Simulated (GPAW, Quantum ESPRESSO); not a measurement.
The O K edge of atom 3 in AlHO2 (delta-AlOOH, Pmn2_1), with 1 H at 1.05 Å, 2 Al at 1.96 Å and 1 Al at 2.03 Å (distorted tetrahedral, site symmetry m), was computed in 2 ways: full core hole (charged cell) and no core hole. Program and functional: Quantum ESPRESSO XSpectra, LDA, Lorentzian half width 0.3 eV up to 4 eV, rising linearly to 2.5 eV at 25 eV; cells of 8 and 32 atoms (the run without a hole in the smaller).

Each run is counted from its own lowest empty level or Fermi level and scaled to a mean of 1 over its first 20 eV. (XSpectra's own axis starts at xe0, in the gap; it has been shifted.)

| E (eV) | run 1 | run 2 |
| --- | --- | --- |
| -2.0 | 0.04 | 0.03 |
| -1.5 | 0.05 | 0.03 |
| -1.0 | 0.07 | 0.04 |
| -0.5 | 0.08 | 0.04 |
| 0.0 | 0.12 | 0.05 |
| 0.5 | 0.19 | 0.08 |
| 1.0 | 0.30 | 0.13 |
| 1.5 | 0.54 | 0.20 |
| 2.0 | 0.96 | 0.32 |
| 2.5 | 2.07 | 0.51 |
| 3.0 | 3.12 | 0.75 |
| 3.5 | 3.30 | 1.03 |
| 4.0 | 2.67 | 1.21 |
| 4.5 | 2.38 | 1.36 |
| 5.0 | 2.12 | 1.44 |
| 5.5 | 1.94 | 1.50 |
| 6.0 | 1.87 | 1.62 |
| 6.5 | 1.83 | 1.83 |
| 7.0 | 1.70 | 2.10 |
| 7.5 | 1.47 | 2.28 |
| 8.0 | 1.24 | 2.38 |
| 8.5 | 1.05 | 2.36 |
| 9.0 | 0.89 | 2.16 |
| 9.5 | 0.76 | 1.89 |
| 10.0 | 0.66 | 1.59 |
| 10.5 | 0.58 | 1.32 |
| 11.0 | 0.51 | 1.08 |
| 11.5 | 0.46 | 0.90 |
| 12.0 | 0.43 | 0.78 |
| 12.5 | 0.42 | 0.71 |
| 13.0 | 0.42 | 0.67 |
| 13.5 | 0.42 | 0.64 |
| 14.0 | 0.42 | 0.62 |
| 14.5 | 0.42 | 0.60 |
| 15.0 | 0.43 | 0.59 |
| 15.5 | 0.43 | 0.57 |
| 16.0 | 0.44 | 0.57 |
| 16.5 | 0.45 | 0.56 |
| 17.0 | 0.45 | 0.56 |
| 17.5 | 0.46 | 0.55 |
| 18.0 | 0.47 | 0.55 |
| 18.5 | 0.48 | 0.55 |
| 19.0 | 0.48 | 0.55 |
| 19.5 | 0.49 | 0.55 |
| 20.0 | 0.49 | 0.55 |
| 20.5 | 0.50 | 0.56 |
| 21.0 | 0.50 | 0.56 |
| 21.5 | 0.49 | 0.56 |
| 22.0 | 0.49 | 0.56 |
| 22.5 | 0.48 | 0.55 |
| 23.0 | 0.47 | 0.54 |
| 23.5 | 0.46 | 0.52 |
| 24.0 | 0.45 | 0.51 |
| 24.5 | 0.45 | 0.49 |
| 25.0 | 0.44 | 0.48 |
| 25.5 | 0.44 | 0.47 |
| 26.0 | 0.44 | 0.47 |
| 26.5 | 0.45 | 0.46 |
| 27.0 | 0.45 | 0.46 |
| 27.5 | 0.46 | 0.46 |
| 28.0 | 0.47 | 0.46 |
| 28.5 | 0.47 | 0.46 |
| 29.0 | 0.48 | 0.47 |
| 29.5 | 0.49 | 0.47 |
| 30.0 | 0.50 | 0.48 |
| 30.5 | 0.51 | 0.49 |
| 31.0 | 0.52 | 0.50 |
| 31.5 | 0.52 | 0.51 |
| 32.0 | 0.53 | 0.52 |

Q: Which run is which?

Run 1: full core hole (charged cell) (area from −2 to 6 eV 10.4, main maxima 3.3 eV (3.44)). Run 2: no core hole (area from −2 to 6 eV 4.7, main maxima 8.3 eV (2.39)). With each curve scaled to its own mean, the area from −2 to 6 eV with the hole is 10.4 against 4.7, and the centre of weight from −1 to 20 eV moves by -2.0 eV: the hole pulls the absorber's empty states down.

Wall times in the study that this comes from, which may hold more runs than are used here (LDA, AlHO2, cutoff 50 Ry), on shared hosts:

| program | run | atoms | k-mesh | core hole | hardware | wall time |
| --- | --- | --- | --- | --- | --- | --- |
| Quantum ESPRESSO's pw.x | SCF | 8 | 9×6×6 | – | 4 MPI ranks of Arm Neoverse V1 | 31 s |
| Quantum ESPRESSO's xspectra.x | a stored spectrum broadened anew | 8 | 8×5×5 | – | 1 thread of Arm Neoverse V1 | 7.4 s |
| Quantum ESPRESSO's pw.x | SCF | 32 | 4×4×4 | FCH | 4 MPI ranks of Arm Neoverse V1 | 3.3 min |
| Quantum ESPRESSO's xspectra.x | a stored spectrum broadened anew | 32 | 4×4×4 | FCH | 1 thread of Arm Neoverse V1 | 3.6 s |

Each time is that of one step. Some steps read the files of earlier runs, which need not all be listed here.

[Hosts, paths, dates, database ids (printed as entryN), source tags and the programs' standing remarks are cut or masked in the printed files.]

[Lists of maxima count a maximum above −3 eV only where it reaches 4 % of the highest in the window and stands out from its surroundings by 2 % of it (1.5 % where it reaches 55 %); shoulders and weaker maxima are passed over, and of the rest the first, up to two pre-edge ones and the few strongest are named.]

[This study's Quantum ESPRESSO runs used version 7.5.]
